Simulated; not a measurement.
# Bands by layer and vacuum level of bilayer H-MoS2, part 2 of 3

Wanted: the bands by layer, the work function or ionisation potential, and valence spectra of bilayer H-MoS2.

From the literature, measured:
- Band energy, shift of valence band maximum towards Fermi level from monolayer to bilayer: 0.15 eV (spatially resolved valence-band photoemission (XPEEM); APCVD-grown islands on graphite; 20 K; Difference between two island locations on HOPG, from angle-integrated spectra relative to Fermi level; measurement temperature not shown in the passage). “Inter-Layer Coupling Induced Valence Band Edge Shift in Mono- to Few-Layer MoS2”, 2017, pmc:5233980.
- Band energy, splitting of the two upper valence bands at Gamma (interlayer coupling of S pz): 720 meV (static ARPES, 80 eV photons; epitaxial bilayer on Ag(111); 70 K; Bilayer supported on metallic Ag(111), not freestanding). “Momentum-resolved linear dichroism in bilayer MoS2”, 2019, arxiv:1910.01848.
- Band energy, upper valence subband at Gamma (VB maximum), binding energy against Fermi level (approximate): 1.3 eV (ARPES; MBE-grown, nominal 1.4 ML, bilayer growth on graphene/Ir(111); 20 K; Mixed-thickness sample (1.4 ML total coverage); relative to the substrate-dependent Fermi level). “Narrow photoluminescence peak of epitaxial MoS2 on graphene/Ir(111)”, 2018, arxiv:1809.01886.

DFT, PBE, plane-wave PAW, default files, scalar-relativistic.

So far, gap on the k-mesh (eV): step 2 (the crystal that the slab is cut from) 0.884.

## 4. Layer-resolved bands, DOS and potential (continued)

The DOS has structure finer than the step of the table below, so its rows give means over 0.5 eV, whole bins alone (the curve runs from -16.5 to 2.17 eV). Peaks (eV: height): total -12.63: 9.79, -4.23: 8.04, -3.63: 8.75, 1.87: 9.62; S 3p -5.83: 4.28, -4.23: 4.76, -3.63: 5.26, -2.33: 5.02; Mo 4d -5.83: 2.42, -3.63: 3.14, -1.23: 3.97, 1.87: 6.33; S 3s -12.63: 7.90; Mo 5p* -4.23: 0.162, -3.63: 0.135, -2.03: 0.146, -1.23: 0.149.

* holds the states left over by the projection beside any projected weight of its own. Table of DOS by E, zero at the valence-band maximum; means over each step; values in states/eV/cell:

```
E (eV)   total    S 3p    Mo 4d     S 3s   Mo 5p*    Mo 5s
 -15.5       0       0        0        0        0        0
 -15.0  0.0561  6.6e-4   1.9e-4   0.0310   6.7e-5   0.0241
 -14.5   0.814  0.0192  0.00570    0.468  0.00298    0.317
 -14.0    1.13  0.0441   0.0220    0.712  0.00939    0.340
 -13.5    2.05  0.0832   0.0871     1.57   0.0250    0.281
 -13.0    5.51   0.181    0.550     4.49   0.0626    0.216
 -12.5    6.39   0.113     1.01     5.15   0.0443   0.0601
 -12.0  0.0590  5.9e-4   0.0107   0.0473   2.5e-4   8.4e-5
 -11.5       0       0        0        0        0        0
 -11.0       0       0        0        0        0        0
 -10.5       0       0        0        0        0        0
 -10.0       0       0        0        0        0        0
  -9.5       0       0        0        0        0        0
  -9.0       0       0        0        0        0        0
  -8.5       0       0        0        0        0        0
  -8.0       0       0        0        0        0        0
  -7.5       0       0        0        0        0        0
  -7.0  4.6e-4  2.9e-4   1.2e-4   2.1e-5   5.8e-6   2.6e-5
  -6.5   0.790   0.518    0.184   0.0283   0.0116   0.0489
  -6.0    4.58    2.83     1.41   0.0945   0.0725    0.176
  -5.5    5.55    3.45     1.77    0.120   0.0894    0.120
  -5.0    2.26    1.50    0.626   0.0771   0.0347   0.0217
  -4.5    5.32    3.25     1.44    0.359    0.107    0.161
  -4.0    5.40    3.29     1.57    0.295   0.0975    0.145
  -3.5    6.18    3.73     2.20    0.122    0.103   0.0268
  -3.0    3.51    1.98     1.39   0.0426   0.0731   0.0159
  -2.5    5.96    3.82     1.84    0.178    0.106   0.0153
  -2.0    5.59    4.18     1.13    0.121    0.130   0.0222
  -1.5    4.71    2.87     1.63   0.0661    0.107   0.0371
  -1.0    4.77    1.61     2.96   0.0590    0.108   0.0409
  -0.5    1.21   0.352    0.817   0.0197   0.0191  0.00629
   0.0   0.171  0.0729   0.0878  0.00743  0.00278   5.1e-4
   0.5  3.0e-4  1.3e-4   1.5e-4   1.2e-5   5.4e-6   8.9e-7
   1.0   0.230  0.0788    0.134  0.00455  0.00953  0.00290
   1.5    3.96    1.21     2.53   0.0519    0.128   0.0471
```

Sums over each group's atoms; a table of it gives point samples, which can step over narrow peaks. The DOS of the group by E, zero at the valence-band maximum; 7 of 10 lines; values in states/eV:

```
E (eV)  other layers: S 3p  layer 2: Mo 4d  other layers: Mo 4d  layer 1: S 3p  layer 3: S 3p  other layers: S 3s  layer 1: S 3s
   -16                   0               0                    0              0              0                   0              0
   -15              1.5e-4          4.4e-5               4.4e-5         1.1e-4         4.4e-5             0.00777        0.00297
   -14              0.0227          0.0113               0.0113         0.0105         0.0122               0.366          0.169
   -13              0.0935           0.261                0.261         0.0451         0.0484                2.22           1.08
   -12              1.1e-5          2.4e-4               2.4e-4         7.4e-6         3.4e-6             0.00104         7.0e-4
   -11                   0               0                    0              0              0                   0              0
   -10                   0               0                    0              0              0                   0              0
    -9                   0               0                    0              0              0                   0              0
    -8                   0               0                    0              0              0                   0              0
    -7              9.0e-6          4.0e-6               4.0e-6         3.3e-6         5.7e-6                   0              0
    -6                1.44           0.707                0.707          0.603          0.835              0.0486         0.0269
    -5               0.711           0.283                0.283          0.357          0.354              0.0341         0.0153
    -4                1.49           0.685                0.685          0.793          0.694               0.134         0.0742
    -3               0.956           0.702                0.702          0.474          0.482              0.0193        0.00700
    -2                2.10           0.572                0.572           1.08           1.02              0.0576         0.0296
    -1               0.763            1.48                 1.48          0.389          0.375              0.0292         0.0132
     0              0.0418          0.0495               0.0495        0.00368         0.0382             0.00425        0.00131
     1              0.0218          0.0356               0.0356        0.00936         0.0124             0.00128         1.4e-4
     2                1.46            2.80                 2.80          0.832          0.629              0.0704         0.0414
```

This run's widths, added to any smearing of the DOS itself: Gaussian 0.1 eV, Lorentzian 0.2 eV. The intensity by binding energy, zero at the valence-band maximum; values in % of the maximum within 13 eV:

```
binding energy (eV)  60 eV  100 eV  1486.7 eV  9251.7 eV
               -1.0   1.08   0.861      0.621      0.168
               -0.5   1.74    1.32       1.03      0.266
                0.0   4.97    3.41       3.19      0.808
                0.5   19.3    10.9       13.0       2.97
                1.0   61.6    36.7       40.1       8.99
                1.5   59.7    53.5       30.3       7.31
                2.0   71.4    74.5       31.9       8.37
                2.5   77.0    71.3       39.0       10.2
                3.0   52.4    44.2       28.2       6.68
                3.5   81.3    72.3       42.3       10.6
                4.0   67.3    63.5       34.5       11.5
                4.5   65.9    63.5       34.2       12.5
                5.0   36.4    35.0       18.1       5.31
                5.5   71.1    65.6       36.0       9.94
                6.0   53.2    49.4       27.8       8.21
                6.5   12.8    12.5       6.57       2.26
                7.0   2.72    2.57       1.45      0.512
                7.5   1.51    1.42      0.834      0.333
                8.0   1.06   0.994      0.614      0.285
                8.5  0.839   0.793      0.519      0.281
                9.0  0.733   0.698      0.488      0.307
                9.5  0.702   0.676      0.507      0.366
               10.0  0.743   0.724      0.584      0.473
               10.5  0.889   0.877      0.757      0.669
               11.0   1.25    1.24       1.14       1.07
               11.5   2.25    2.25       2.16       2.11
               12.0   7.16    7.11       7.03       6.96
               12.5   82.6    81.5       82.0       81.0
               13.0   66.2    69.2       67.0       69.8
               13.5   26.8    29.4       27.5       30.7
               14.0   13.0    14.6       13.9       16.7
               14.5   8.01    9.10       8.78       11.2
               15.0   1.65    1.81       1.73       2.05
               15.5  0.740   0.782      0.728      0.785
               16.0  0.491   0.510      0.467      0.483
               16.5  0.363   0.373      0.336      0.337
```

Maxima picked by a test of local sharpness, so broad peaks and shoulders can be missing; peaks within 0.45 eV of a curve's cut are left out. Valence peaks, by row:

```
photon energy (eV)  binding energy (eV)  height (% of the maximum within 13 eV)  main shell  its share (%)
                60                12.65                                     100        S 3s          81.94
                60                5.754                                   71.88        S 3p          59.97
                60                5.554                                   72.82        S 3p          61.74
                60                4.254                                   82.54        S 3p          60.79
                60                3.604                                   90.27        S 3p          59.18
                60                2.304                                    83.9        S 3p          66.95
                60                1.254                                   76.65       Mo 4d          55.72
               100                12.65                                     100        S 3s           94.1
               100                5.554                                   67.08        S 3p          89.86
               100                4.254                                   79.08        S 3p           84.9
               100                3.604                                   80.37        S 3p          89.08
               100                2.254                                   83.14        S 3p          91.34
               100                1.354                                   55.62        S 3p          85.91
              1487                12.65                                     100        S 3s          85.82
              1487                5.754                                   37.53       Mo 4d          60.02
              1487                5.554                                   36.96       Mo 4d          58.62
              1487                4.254                                   43.18       Mo 4d          50.23
              1487                3.604                                   46.82       Mo 4d          61.56
              1487                2.404                                   40.81       Mo 4d          55.24
              1487                1.254                                   46.43       Mo 4d          76.65
              9252                12.65                                     100        S 3s          96.23
              9252                5.754                                   10.35       Mo 4d          41.27
              9252                5.554                                   10.24       Mo 4d          40.13
              9252                4.254                                   16.36        S 3s          43.18
              9252                3.604                                   11.93       Mo 4d          45.81
              9252                2.354                                   10.91       Mo 4d          37.79
              9252                1.254                                   10.75       Mo 4d          62.74
```

From the valence-band maximum. The planar mean, electrostatic potential by z:

```
z (Å)  planar mean, electrostatic potential (eV)
  0.0                                       5.44
  0.5                                       5.44
  1.0                                       5.44
  1.5                                       5.44
  2.0                                       5.44
  2.5                                       5.44
  3.0                                       5.44
  3.5                                       5.44
  4.0                                       5.44
  4.5                                       5.43
  5.0                                       5.42
  5.5                                       5.35
  6.0                                       5.02
  6.5                                       3.44
  7.0                                      -3.44
  7.5                                      -8.19
  8.0                                      -7.51
  8.5                                      -9.99
  9.0                                      -18.7
  9.5                                      -14.6
 10.0                                      -6.77
 10.5                                      -8.44
 11.0                                      -6.47
 11.5                                       1.39
 12.0                                       4.33
 12.5                                       3.71
 13.0                                      -1.98
 13.5                                      -7.97
 14.0                                      -7.93
 14.5                                      -8.67
 15.0                                      -18.0
 15.5                                      -16.1
 16.0                                      -7.14
 16.5                                      -8.32
 17.0                                      -7.24
 17.5                                      0.278
 18.0                                       4.40
 18.5                                       5.22
 19.0                                       5.39
 19.5                                       5.43
 20.0                                       5.44
 20.5                                       5.44
 21.0                                       5.44
 21.5                                       5.44
 22.0                                       5.44
 22.5                                       5.44
 23.0                                       5.44
 23.5                                       5.44
 24.0                                       5.44
```

Shapes are the site's partial DOS without matrix elements, which overweights lines from ligand s bands. The intensity by emission energy less the core level's binding energy, zero at the valence-band maximum; read off at these points; values in % of the unpolarised maximum:

```
emission energy less the core level's binding energy (eV)  S K-beta  S K-beta, E along x  S K-beta, E along y  S K-beta, E along z  S L2,3  Mo L-beta2
                                                   -16.50     0.341                0.331                0.331                0.361  0.0752        2.41
                                                   -16.00     0.392                0.378                0.378                0.418   0.108        2.90
                                                   -15.50     0.471                0.450                0.450                0.514   0.174        3.63
                                                   -15.00     0.645                0.593                0.593                0.749   0.773        4.76
                                                   -14.50      1.11                0.980                0.980                 1.36    7.56        6.66
                                                   -14.00      1.79                 1.67                 1.67                 2.02    11.8        9.89
                                                   -13.50      2.79                 2.72                 2.72                 2.92    25.3        15.1
                                                   -13.00      3.98                 3.82                 3.82                 4.30    67.4        21.2
                                                   -12.50      3.09                 2.62                 2.62                 4.02    79.9        22.2
                                                   -12.00      1.45                 1.30                 1.30                 1.76    2.70        16.6
                                                   -11.50      1.10                 1.05                 1.05                 1.19   0.526        11.4
                                                   -11.00      1.09                 1.07                 1.07                 1.13   0.256        8.65
                                                   -10.50      1.20                 1.20                 1.20                 1.21   0.155        7.56
                                                   -10.00      1.39                 1.39                 1.39                 1.37   0.105        7.39
                                                    -9.50      1.66                 1.68                 1.68                 1.62  0.0771        7.85
                                                    -9.00      2.06                 2.10                 2.10                 1.98  0.0601        8.92
                                                    -8.50      2.68                 2.75                 2.75                 2.53  0.0496        10.7
                                                    -8.00      3.69                 3.82                 3.82                 3.41  0.0435        13.7
                                                    -7.50      5.60                 5.87                 5.87                 5.06  0.0419        18.7
                                                    -7.00      10.4                 11.0                 11.0                 9.14  0.0513        27.4
                                                    -6.50      27.5                 29.8                 29.8                 23.0   0.473        42.1
                                                    -6.00      62.8                 69.4                 69.4                 49.6    1.46        60.3
                                                    -5.63      77.2                 86.5                 86.5                 58.5    1.80        70.2
                                                    -5.50      75.7                 85.1                 85.1                 57.0    1.93        72.3
                                                    -5.00      62.4                 64.7                 64.7                 57.8    1.31        77.8
                                                    -4.50      79.8                 67.7                 67.7                  104    5.35        86.1
                                                    -4.33      86.5                 73.1                 73.1                  113    7.01        89.5
                                                    -4.00      89.5                 83.9                 83.9                  101    4.27        95.3
                                                    -3.73      91.4                 95.7                 95.7                 83.0    2.61        98.6
                                                    -3.63      90.9                 97.6                 97.6                 77.6    2.44        99.3
                                                    -3.50      87.4                 95.5                 95.5                 71.2    2.00        99.8
                                                    -3.00      73.9                 78.2                 78.2                 65.4   0.778        99.2
                                                    -2.50      92.6                 84.3                 84.3                  109    2.70        97.3
                                                    -2.23      99.9                 87.5                 87.5                  125    2.78        95.9
                                                    -2.00      96.0                 83.3                 83.3                  121    1.87        94.9
                                                    -1.50      73.6                 60.8                 60.8                 99.3    1.00        95.4
                                                    -1.00      46.7                 38.1                 38.1                 64.0   0.926        89.5
                                                    -0.50      21.5                 17.6                 17.6                 29.3   0.344        67.7
                                                     0.00      9.83                 7.72                 7.72                 14.1   0.134        43.9
                                                     0.50      5.31                 4.45                 4.45                 7.02  0.0169        28.1
                                                     1.00      3.50                 3.05                 3.05                 4.40  0.0116        19.1
```

Run time: 15 s on 2 threads of Intel Xeon Platinum 8175M at 2.50GHz (Skylake/Cascade Lake), shared host (SCF, states at listed k-points, fields at the nuclei and DOS, PBE, MoS2, 6 atoms, k-mesh 12×12×1, cutoff 420 eV).

(Part 2 of 3 ends here.)

[Logs are printed without paths, hosts, clocks, repeated set-up lines and the standing remarks that a program may print on its own settings, such as how far it seeks lower states.]

[Hosts, paths, dates, database ids (printed as entryN), source tags and the programs' standing remarks are cut or masked in the printed files.]

[Maps of the electrostatic potential energy from the program leave out the sawtooth potential of an applied field or a dipole correction, so their vacuum need not be flat; work functions include it.]
